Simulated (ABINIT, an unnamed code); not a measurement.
# CsCaH3 (Pm-3m): Bethe-Salpeter spectra with ABINIT, part 3 of 3

Aim: the absorption spectrum of CsCaH3 (Pm-3m) with electron-hole interaction, and what each part of the kernel does.

ABINIT 10.8.3.22 (patched build) and the unnamed code; LDA and many-body steps on it, plane waves. Known limits of the many-body steps: not at the basis limit; no spin-orbit coupling; coarse k mesh; bindings not settled in the k mesh.

So far. Step 9 (Dielectric constant by perturbation theory): The field response gives a mean ε∞ of 3.63, which the model screening below takes as its input. Step 11 (Empty states on the mesh, 4×4×4 mesh, 28 bands): On this mesh the gap is 2.983 eV.

**13. Empty states on the mesh, 4×4×4 mesh, 28 bands**

This step: DFT, LDA, plane waves, norm-conserving pseudopotentials.

Input file run.abi:

```
acell 3*1.0 Angstrom
rprim 
  4.621186000000 0.000000000000 0.000000000000
  0.000000000000 4.621186000000 0.000000000000
  0.000000000000 0.000000000000 4.621186000000
ntypat 3
znucl 55 20 1
natom 5
typat 1 2 3 3 3
xred 
  0.000000000000 0.000000000000 0.000000000000
  0.500000000000 0.500000000000 0.500000000000
  0.500000000000 0.000000000000 0.500000000000
  0.000000000000 0.500000000000 0.500000000000
  0.500000000000 0.500000000000 0.000000000000
pp_dirpath "pseudos"
pseudos "Cs.upf, Ca.upf, H.upf"
ecut 31
ngkpt 4 4 4
nshiftk 1
shiftk 0.11 0.21 0.31
kptopt 3
chksymbreak 0
iscf -2
irdden 1
istwfk *1
nband 28
nbdbuf 4
tolwfr 1e-09
nstep 60
prtvol 0
indata_prefix "in"
outdata_prefix "out"
tmpdata_prefix "tmp"
```

On the command line:

```
$ abinit run.abi > log
```

Numbers of over 12 decimals in the logs are rounded to 6 here.

Output:

```text
.Version 10.8.3.22 of ABINIT. v10.8.2 released Aug 2026.

 Symmetries : space group Pm -3 m (#221); Bravais cP (primitive cubic)
[... echo of the input left out ...]
== DATASET  1 ==================================================================
-   mpi_nproc: 1, omp_nthreads: -1 (-1 if OMP is not activated)

--- !DatasetInfo
iteration_state: {dtset: 1, }
dimensions: {natom: 5, nkpt: 64, mband: 28, nsppol: 1, nspinor: 1, nspden: 1, mpw: 5525, }
cutoff_energies: {ecut:  31.0, pawecutdg:  -1.0, }
[...]
-0.04817    0.02760    0.02785    0.24593    0.24631    0.25030    0.27934    0.28409
   0.29248    0.30448    0.30960    0.38023    0.38274    0.38639    0.38953    0.39119
   0.40355    0.43365    0.44189    0.44744
 prteigrs : prtvol=0 or 1, do not print more k-points.

== END DATASET(S) ==============================================================
================================================================================

 -outvars: echo values of variables after computation  --------
            nband          28
             nkpt          64
          spgroup         221
 [... the other variables as echoed above ...]

 Calculation completed.
```

This step gave:

| Property | Result |
| --- | --- |
| gap | 2.983 eV |
| k of the valence top | 0.0275, -0.4475, -0.4225 |
| k of the conduction bottom | -0.4725, -0.4475, 0.0775 |
| least direct gap | 2.992 eV |
| k points computed | 64 |
| lowest point of the top converged band, above the valence top | 9.287 eV |

On this mesh the gap is 2.983 eV.

**14. Denser, shifted k mesh (4×4×4)**

This step: Bethe-Salpeter equation on LDA with a scissors shift, plane waves, norm-conserving pseudopotentials.

run.abi, as its differences from that of step 13:

```diff
@@ -23,10 +23,23 @@
 chksymbreak 0
-iscf -2
+istwfk *1
+occopt 1
+irdwfk 1
+optdriver 99
+bs_calctype 1
+mbpt_sciss 2.246 eV
+bs_loband 9
+nband 20
+bs_exchange_term 1
+bs_coulomb_term 21
+bs_coupling 0
+bs_algorithm 2
+bs_freq_mesh 0 11 0.1 eV
+zcut 0.15 eV
+ecuteps 3
+ecutwfn 15.5
+inclvkb 2
+mdf_epsinf 3.63
 irdden 1
-istwfk *1
-nband 28
-nbdbuf 4
-tolwfr 1e-09
-nstep 60
-prtvol 0
+bs_haydock_niter 300
+bs_haydock_tol -0.02 0
 indata_prefix "in"
```

On the command line:

```
$ abinit run.abi > log
```

Output:

```text
.Version 10.8.3.22 of ABINIT. v10.8.2 released Aug 2026.

 Symmetries : space group Pm -3 m (#221); Bravais cP (primitive cubic)
[... echo of the input left out ...]
== DATASET  1 ==================================================================
-   mpi_nproc: 1, omp_nthreads: -1 (-1 if OMP is not activated)

--- !DatasetInfo
iteration_state: {dtset: 1, }
dimensions: {natom: 5, nkpt: 64, mband: 20, nsppol: 1, nspinor: 1, nspden: 1, mpw: 1957, }
cutoff_energies: {ecut:  15.5, pawecutdg:  -1.0, }
[...]
0.1000   3.0144   0.0025   2.4111   0.0008   2.7369   0.0014
   0.2000   3.0168   0.0049   2.4119   0.0015   2.7384   0.0029
[...]
0.8000   3.0674   0.0210   2.4272   0.0062   2.7676   0.0120
   0.9000   3.0823   0.0241   2.4316   0.0070   2.7761   0.0136

== END DATASET(S) ==============================================================
================================================================================

 -outvars: echo values of variables after computation  --------
           etotal      0.0000000000E+00
            nband          20
             nkpt          64
          spgroup         221
 [... the other variables as echoed above ...]

 Calculation completed.
```

Numbers from this step:

```yaml
direct_gap_of_the_transition_levels: 5.238 eV
transitions_in_the_window: 1728
coulomb_term_of_one_mesh_cell: 0.6095 eV
```

The ε₂ has structure finer than the step of the table below, so its rows give means over 0.5 eV, whole bins alone (the curve runs from 0 to 10.9 eV). Peaks (eV: height): BSE 4.70: 3.31, 5.50: 5.44, 6.70: 5.17; no electron-hole interaction 8.60: 5.14; Kohn-Sham, no shift 6.30: 5.15.

Mean over the three Cartesian directions of q; broadening 0.15 eV; transition window only. Limits: finite bands, cutoff and mesh; no spin-orbit coupling; exciton not shown settled in the k mesh. The ε₂ by photon energy; means over each step:

```tsv
photon energy (eV)	BSE	no electron-hole interaction	Kohn-Sham, no shift
0.5	0.00732	0.00382	0.0127
1.0	0.0154	0.00790	0.0277
1.5	0.0251	0.0125	0.0489
2.0	0.0380	0.0180	0.0874
2.5	0.0569	0.0251	0.214
3.0	0.0885	0.0348	0.877
3.5	0.153	0.0495	1.32
4.0	0.358	0.0750	2.58
4.5	1.98	0.135	3.03
5.0	3.28	0.527	3.74
5.5	5.15	1.04	4.38
6.0	3.82	1.98	4.82
6.5	4.30	2.86	4.40
7.0	4.80	3.50	2.76
7.5	2.91	3.85	1.85
8.0	1.99	4.83	1.22
8.5	1.45	4.85	0.880
9.0	1.02	3.42	0.614
9.5	0.820	2.29	0.622
10.0	0.617	1.46	0.303
10.5	0.467	1.03	0.109
```

**15. Window without empty bands**

run.abi, as its differences from that of step 14:

```diff
@@ -18,6 +18,6 @@
 ecut 31
-ngkpt 4 4 4
+ngkpt 2 2 2
 nshiftk 1
-shiftk 0.11 0.21 0.31
-kptopt 3
+shiftk 0 0 0
+kptopt 1
 chksymbreak 0
@@ -30,16 +30,13 @@
 bs_loband 9
-nband 20
+nband 11
 bs_exchange_term 1
-bs_coulomb_term 21
+bs_coulomb_term 11
 bs_coupling 0
-bs_algorithm 2
-bs_freq_mesh 0 11 0.1 eV
+bs_algorithm 1
+bs_freq_mesh 0 8 0.05 eV
 zcut 0.15 eV
-ecuteps 3
+ecuteps 3.6
 ecutwfn 15.5
 inclvkb 2
-mdf_epsinf 3.63
-irdden 1
-bs_haydock_niter 300
-bs_haydock_tol -0.02 0
+irdscr 1
 indata_prefix "in"
```

On the command line:

```
$ abinit run.abi > log
```

Output:

```text
.Version 10.8.3.22 of ABINIT. v10.8.2 released Aug 2026.

 Symmetries : space group Pm -3 m (#221); Bravais cP (primitive cubic)
================================================================================
 Values of the parameters that define the memory need of the present run
     intxc =       0    ionmov =       0      iscf =       7    lmnmax =       8
     lnmax =       8     mgfft =      32  mpssoang =       4    mqgrid =    3001
     natom =       5  nloc_mem =       1    nspden =       1   nspinor =       1
    nsppol =       1      nsym =      48    n1xccc =    2501    ntypat =       3
    occopt =       1   xclevel =       1
-    mband =          11        mffmem =           1         mkmem =           4
       mpw =        1956          nfft =       32768          nkpt =           4
================================================================================
  Rough estimation (10% accuracy) of disk space for files :
================================================================================

--------------------------------------------------------------------------------
------------- Echo of variables that govern the present computation ------------
--------------------------------------------------------------------------------
 -outvars: echo values of preprocessed input variables --------
            acell      1.8897261259E+00  1.8897261259E+00  1.8897261259E+00 Bohr

     bs_algorithm           1
     bs_freq_mesh      0.00000000E+00  2.93994577E-01  1.83746611E-03 Hartree
        bs_loband           9
      chksymbreak           0
             ecut      1.55000000E+01 Hartree
          ecuteps      3.60000000E+00 Hartree
          ecutwfn      1.55000000E+01 Hartree
-          fftalg         112
           irdscr           1
[...]
pspatm: atomic psp has been read  and splines computed

- Ca Generated using ONCVPSP code by D. R. Hamann
- 20.00000  10.00000  180309                  znucl, zion, pspdat
12 -1012 2 -1 1724                            pspcod,pspxc,lmax,lloc,mmax
     nproj     2     2     2     0
  pspatm : epsatm=   12.51424511
         --- l  ekb(1:nproj) -->
[...]
2   -3.490458   -1.115963
 pspatm: atomic psp has been read  and splines computed

- H Generated using ONCVPSP code by D. R. Hamann
-  1.00000   1.00000  180309                  znucl, zion, pspdat
12 -1012 1 -1 1180                            pspcod,pspxc,lmax,lloc,mmax
     nproj     2     1     0     0
  pspatm : epsatm=    0.35439867
         --- l  ekb(1:nproj) -->
             0   -1.665338   -0.519510
             1   -0.275071
 pspatm: atomic psp has been read  and splines computed

   7.75823288E+02                                ecore*ucvol(ha*bohr**3)
--------------------------------------------------------------------------------

 ==== K-mesh for the wavefunctions ====
 Number of points in the irreducible wedge :     4
 Reduced coordinates and weights :

     1)     0.00000000E+00  0.00000000E+00  0.00000000E+00       0.12500
     2)     5.00000000E-01  0.00000000E+00  0.00000000E+00       0.37500
     3)     5.00000000E-01  5.00000000E-01  0.00000000E+00       0.37500
[...]
Together with 48 symmetry operations and time-reversal symmetry
 yields     8 points in the full Brillouin Zone.

 ==== Q-mesh for the screening function ====
 Number of points in the irreducible wedge :     4
 Reduced coordinates and weights :

[...]
3)     5.00000000E-01  5.00000000E-01  0.00000000E+00       0.37500
     4)     5.00000000E-01  5.00000000E-01  5.00000000E-01       0.12500

 Together with 48 symmetry operations and time-reversal symmetry
 yields     8 points in the full Brillouin Zone.

--- !ERROR
message: |
    BSp%nbnds cannot be smaller than homo
    while BSp%nbnds = 11 and Dtset%nelect =    22.00

--- from the log ---
BSp%nbnds cannot be smaller than homo
    while BSp%nbnds = 11 and Dtset%nelect =    22.00
```

The run stopped with an error.

The program's words: BSp%nbnds cannot be smaller than homo while BSp%nbnds = 11 and Dtset%nelect =    22.00

The fault put into this input: window without empty bands.

**16. The runs together**

```tsv
run	mesh	transitions	broadening (eV)	direct gap (eV)	lowest state (eV)	binding (eV)	mesh cell's term (eV)	tallest peak (eV)	height
excitons	2×2×2	192	0.15	5.056	4.131	0.925	1.023	4.20	14.7
triplet (no exchange term)	2×2×2	168	0.15	5.056	3.956	1.100	1.023	-	-
beyond Tamm-Dancoff	2×2×2	168	0.15	5.056	4.130	0.926	1.023	4.20	13.8
RPA with local fields (no direct term)	2×2×2	192	0.15	5.056	-	-	-	8.90	9.45
model screening	2×2×2	192	0.15	5.056	-	-	1.219	4.00	12.1
denser, shifted k mesh (4×4×4)	4×4×4	1728	0.15	5.238	-	-	0.610	5.50	5.44
denser, shifted k mesh (4×4×4)	4×4×4	1728	0.15	5.238	-	-	0.610	5.50	5.44
```

**17. Results**

```
excitons                               : lowest state 4.131 eV (not settled in the k mesh)
triplet (no exchange term)             : lowest state 3.956 eV (not settled in the k mesh)
beyond Tamm-Dancoff                    : lowest state 4.130 eV (not settled in the k mesh)
RPA with local fields (no direct term) : tallest peak 8.9 eV
model screening                        : tallest peak 4.0 eV
denser, shifted k mesh (4×4×4)         : tallest peak 5.5 eV
denser, shifted k mesh (4×4×4)         : tallest peak 5.5 eV
```

What this shows: On the 2×2×2 mesh the lowest exciton lies at 4.131 eV, 0.925 eV below the direct gap; one cell of the mesh carries a screened Coulomb term of 1.02 eV, so this binding is not shown settled. That state is dark or weak; the first strong one lies at 4.192 eV. Bindings below are those of the lowest state. Triplet (no exchange term), against «excitons (2×2×2)»: the lowest state moves by −0.175 eV (keys changed: nband, bs_exchange_term and bs_freq_mesh). Triplets are dark. Beyond Tamm-Dancoff, against «excitons (2×2×2)»: the lowest state stays within 0.01 eV (keys changed: nband, bs_coupling and bs_freq_mesh). RPA with local fields (no direct term), against «excitons (2×2×2)»: the tallest peak goes from 4.20 eV to 8.90 eV (keys changed: bs_coulomb_term, bs_algorithm, bs_haydock_niter and bs_haydock_tol). Model screening, against «excitons (2×2×2)»: the tallest peak goes from 4.20 eV to 4.00 eV (keys changed: bs_coulomb_term, bs_algorithm, irdscr, mdf_epsinf, irdden, bs_haydock_niter and bs_haydock_tol). Denser, shifted k mesh (4×4×4), against «model screening (2×2×2)»: the tallest peak goes from 4.00 eV to 5.50 eV (keys changed: ngkpt, shiftk, kptopt, nband, ecuteps and the band window). Denser, shifted k mesh (4×4×4), against «denser, shifted k mesh (4×4×4)»: the tallest peak stays. For «beyond Tamm-Dancoff» the program prints the energy to 0.01 eV alone, so further digits and smaller shifts mean nothing. A rigid shift treats all transitions alike. In the G0W0 table the openings from the upper filled bands to the empty bands at the same k run from +2.25 to +3.11 eV (median +2.94), where the shift is +2.25 eV, so peaks stand off by such differences. Lines within a few meV of each other can be one level split by numerical noise, or distinct levels. Screening is static and electronic alone, and only transitions inside the band window count. The 2×2×2 mesh is coarse for this cell, which bears on the long-range parts of exchange and screening. The many-body steps are scalar-relativistic: spin-orbit coupling is not in them.

[Paths, hosts, dates, memory and timing lines, banners, echoed tables and standing remarks are left out of the program output.]

[Logs are printed without paths, hosts, clocks, repeated set-up lines and the standing remarks that a program may print on its own settings, such as how far it seeks lower states.]

[Runs of the session that timed out or met a known fault of the program may be left out.]

[Hosts, paths, dates, database ids (printed as entryN), source tags and the programs' standing remarks are cut or masked in the printed files.]

[G0W0 gaps are taken among the corrected bands and points alone; a level outside them can change the order at an edge.]

[Where the unnamed code stands beside ABINIT at settings called matched, ABINIT's density can come from a denser mesh and the files from another edition; pairs whose starting gaps differed by over 0.03 eV were left out, so agreement reads better than it is.]
